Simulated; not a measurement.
# Collinear magnetic orders of GdGe2Rh2, part 2 of 2

A self-consistent run ends on one state, which hangs on the start. Several orders of GdGe2Rh2 are therefore started and their energies compared.

Plane-wave spin-polarised DFT; first run at PBEsol with U = 6 eV on Gd f; each input names its own settings.

So far, largest site moment (μB): step 2 (run 1 (ferro +)) 7.11; step 3 (run 2 (antiferro q=(0,0,1/2) +−)) 7.12.

In doubt: couplings from runs with rigid moments are approximate, which bears on exchange couplings and what follows from them.

**4. Run 3 (antiferro q=(1/2,1/2,1/2) +−)**

Level of this step: PBEsol with U = 6 eV on Gd f; plane-wave spin-polarised DFT, collinear, default PAW files, self-consistent single point.

A self-consistent run from these starting moments shows which magnetic state they lead to.

This order needs a doubled cell of 10 atoms.

This run holds the same structure in another cell (a 5.946 → 11.892 Å, b 5.946 → 10.366 Å, c 11.892 → 4.121 Å, α 139.4 → 90.0°, β 139.4 → 69.7°, γ 58.7 → 29.3°).

File input.yaml:

```yaml
crystal:
  lattice:
    - [-4.12110414, 4.12110414, 10.36636038]
    - [0.0, 0.0, 10.36636038]
    - [0.0, 4.12110414, 0.0]
  atoms:
    - { symbol: Gd, position: [0.0, 0.0, 0.0], spin: 7.0 }
    - { symbol: Gd, position: [0.5, 0.0, 0.0], spin: -7.0 }
    - { symbol: Ge, position: [0.0, 0.62270181, 0.0] }
    - { symbol: Ge, position: [0.5, 0.62270181, 0.0] }
    - { symbol: Ge, position: [0.0, 0.37729819, 0.0] }
    - { symbol: Ge, position: [0.5, 0.37729819, 0.0] }
    - { symbol: Rh, position: [0.0, 0.25, 0.5] }
    - { symbol: Rh, position: [0.5, 0.25, 0.5] }
    - { symbol: Rh, position: [0.5, 0.75, 0.5] }
    - { symbol: Rh, position: [0.0, 0.75, 0.5] }
magnetization:
  spin_polarized: true
kpoints:
  mp_grid: { grid: [7, 14, 14] }
hamiltonian:
  xc: pbesol
  hubbard:
    sites: [{ species: Gd, l: f, u_eff: 6.0 }]
    projectors: ortho-atomic
scf:
  occupations: { method: fermi_dirac, width: 0.1 }
  lower_state_search: "off"
checkpoint:
  write: ground.run
  compress: false
  write_wavefunctions: false
  write_every: 100000
```

Launch:

```bash
$ dft run input.yaml --threads 4 --pin off --max-ram 8192MiB --backend cpu --events-out ev --progress --plain --runs-dir out
```

Numbers of over 12 decimals in the logs are rounded to 6 here.

The program printed:

```text
[...]
Crystal: 10 atoms, lattice volume = 176.057 Å³
Basis set: ecut = 420 eV, 3411 PW (Γ), FFT grids on a1−a2−a3, a2, a3
Bands: 105, of which v1, the nominal top of the filled ones, is band 80 counted from 1 (79 counted from 0)
Symmetry: 16 space group operations
[...]
k-points: 144 of 1372
[...]
Starting moments: Σ|m| = 14 μB on 2 of 10 sites
[...]
Free energy (F): -60833.877860 eV
[...]
Internal energy: -60833.726934 eV  (E = F + TS)
E sigma→0 (E₀):  -60833.802397 eV
Entropy (-TS):   -0.150926 eV (-15.093 meV/atom)
Fermi energy:    16.421369 eV
[...]
Occupation matrices written to <dir>
[key lines of the parts left out:]
SCF converged after 14 iterations
Magnetization: 0.0000 μB (80.0000 up, 80.0000 down)
```

Run time: 85 s. Hardware: 4 threads of Arm Neoverse V1, shared host; peak memory 3.7 GiB; 5.6 min of CPU time.

Site moment by atom:

| atom | site moment (μB) |
| --- | --- |
| Gd1 | 7.13 |
| Gd2 | -7.13 |
| Ge3 | 0.00 |
| Ge4 | 0.00 |
| Ge5 | 0.00 |
| Ge6 | 0.00 |
| Rh7 | 0.00 |
| Rh8 | 0.00 |
| Rh9 | 0.00 |
| Rh10 | 0.00 |

The run ends antiferromagnetic, with moments up to 7.13 μB, 1.79 meV an atom below the first run in free energy.

**5. Order 4, typed as antiferro q=(0,1/2,0) +−**

The cell is doubled to 10 atoms to hold this order.

This run holds the same structure in another cell (a 11.892 → 5.946 Å, b 10.366 → 11.892 Å, c 4.121 → 5.946 Å, α 90.0 → 139.4°, β 69.7 → 139.4°, γ 29.3 → 58.7°).

input.yaml, the sections that differ from step 4:

```yaml
crystal:
  lattice:
    - [-2.06055207, 2.06055207, 5.18318019]
    - [4.12110414, -4.12110414, 10.36636038]
    - [2.06055207, 2.06055207, -5.18318019]
  atoms:
    - { symbol: Gd, position: [0.0, 0.0, 0.0], spin: 7.0 }
    - { symbol: Gd, position: [0.0, 0.5, 0.0], spin: -7.0 }
    - { symbol: Ge, position: [0.62270181, 0.311350905, 0.0] }
    - { symbol: Ge, position: [0.62270181, 0.811350905, 0.0] }
    - { symbol: Ge, position: [0.37729819, 0.188649095, 0.0] }
    - { symbol: Ge, position: [0.37729819, 0.688649095, 0.0] }
    - { symbol: Rh, position: [0.75, 0.125, 0.5] }
    - { symbol: Rh, position: [0.75, 0.625, 0.5] }
    - { symbol: Rh, position: [0.25, 0.375, 0.5] }
    - { symbol: Rh, position: [0.25, 0.875, 0.5] }
kpoints:
  mp_grid: { grid: [14, 7, 14] }
# magnetization, hamiltonian, scf, checkpoint: as in step 4
```

The program printed:

```text
[...]
Crystal: 10 atoms, lattice volume = 176.057 Å³
Basis set: ecut = 420 eV, 3421 PW (Γ), FFT grids on a1+a3, a2+2a3, a3
Bands: 105, of which v1, the nominal top of the filled ones, is band 80 counted from 1 (79 counted from 0)
Symmetry: 4 space group operations
[...]
k-points: 372 of 1372
[...]
Starting moments: Σ|m| = 14 μB on 2 of 10 sites
[...]
Free energy (F): -60833.857516 eV
[...]
Internal energy: -60833.693153 eV  (E = F + TS)
E sigma→0 (E₀):  -60833.775334 eV
Entropy (-TS):   -0.164363 eV (-16.436 meV/atom)
Fermi energy:    16.427320 eV
[...]
Occupation matrices written to <dir>
[key lines of the parts left out:]
SCF converged after 14 iterations
Magnetization: 0.0000 μB (80.0000 up, 80.0000 down)
```

It took 3.6 min on 4 threads; peak memory 7.4 GiB.

The run ends antiferromagnetic, with moments up to 7.10 μB, 0.244 meV an atom above the first run in free energy.

**6. The states side by side**

Lowest of the starts tried; no proof of the ground state. Ranking, by row:

| typed order | final state | order kept | energy over the lowest (meV an atom) | energy (meV a magnetic atom) | largest moment (μB) | net moment (μB a cell) | atoms |
| --- | --- | --- | --- | --- | --- | --- | --- |
| antiferro q=(1/2,1/2,1/2) +- | antiferromagnetic | yes | 0 | 0 | 7.133 | 0 | 10 |
| antiferro q=(0,0,1/2) +- | antiferromagnetic | yes | 0.892 | 4.462 | 7.121 | 0 | 10 |
| ferro + | ferromagnetic | yes | 1.791 | 8.953 | 7.11 | 7.246 | 5 |
| antiferro q=(0,1/2,0) +- | antiferromagnetic | yes | 2.034 | 10.17 | 7.103 | 0 | 10 |

**7. Check by the couplings**

Couplings from a run on the lowest state (rigid moments), the nearest shells, then any above a tenth of the largest J:

| pair | distance (Å) | mean J (meV) | range within the shell (meV) |
| --- | --- | --- | --- |
| Gd–Gd | 4.12 | 0.0147 | 0 |
| Gd–Gd | 5.83 | 0.499 | 0 |
| Gd–Gd | 5.95 | -0.414 | 0 |
| Gd–Gd | 8.24 | 0.123 | 0 |
| Gd–Gd | 8.33 | -0.0239 | 0 |
| Gd–Gd | 9.22 | 0.00405 | 0 |
| Gd–Gd | 10.16 | 0.00151 | 0 |
| Gd–Gd | 10.37 | 0.0102 | 0 |

With E = −Σ J e·e over ordered pairs, summed pair by pair out to 11.72 Å, the orders cost (meV a magnetic atom):

| typed order | self-consistent | from the couplings |
| --- | --- | --- |
| antiferro q=(1/2,1/2,1/2) +- | 0.0 | 0.0 |
| antiferro q=(0,0,1/2) +- | 4.5 | 3.5 |
| ferro + | 9.0 | 7.0 |
| antiferro q=(0,1/2,0) +- | 10.2 | 7.5 |

**8. Outcome**

```json
{"lowest state found": "antiferromagnetic (typed antiferro q=(1/2,1/2,1/2) +−)", "largest site moment in that state": "7.13 μB", "net moment a cell in that state": "0 μB", "next state": "antiferromagnetic, 4.46 meV a magnetic atom higher"}
```

**Reading.** Of the runs that finished, the antiferromagnetic state from the start «antiferro q=(1/2,1/2,1/2) +−» lies lowest, with moments up to 7.13 μB, 4.5 meV a magnetic atom below the next, another antiferromagnetic state. The moments on Gd change by no more than 1 % between the orders, so they keep their size. The couplings rank the orders as the self-consistent runs do; the largest miss is 2.65 meV, on an order at 10.2 meV. These are free energies at a smearing of 0.1 eV; extrapolated to zero width the step to the next state is 5.27 meV a magnetic atom.

Caveats: Only free energies at a smearing of 0.1 eV are compared; with states at the Fermi level the differences shift at zero width. Only 4 distinct collinear end states were compared; further patterns, canted and longer-period orders are not in the ranking. The cell is a computed entry of a database, at its computed volume; whether it is the phase that this substance takes at low temperature was not checked, so the results belong to this structure alone. The program's own search for lower states was off in the run that this rests on. The 4f shell is half filled, so it carries no orbital moment to first order.

[Logs and program files are shortened in this print: banners, set-up blocks, solver, clock and traceback lines can be left out without a mark of their own.]

[Logs are printed without paths, hosts, clocks, repeated set-up lines and the standing remarks that a program may print on its own settings, such as how far it seeks lower states.]

[Hosts, paths, dates, database ids (printed as entryN), source tags and the programs' standing remarks are cut or masked in the printed files.]

[Where a cell is said to come from a database of computed structures, the database is the Materials Project.]
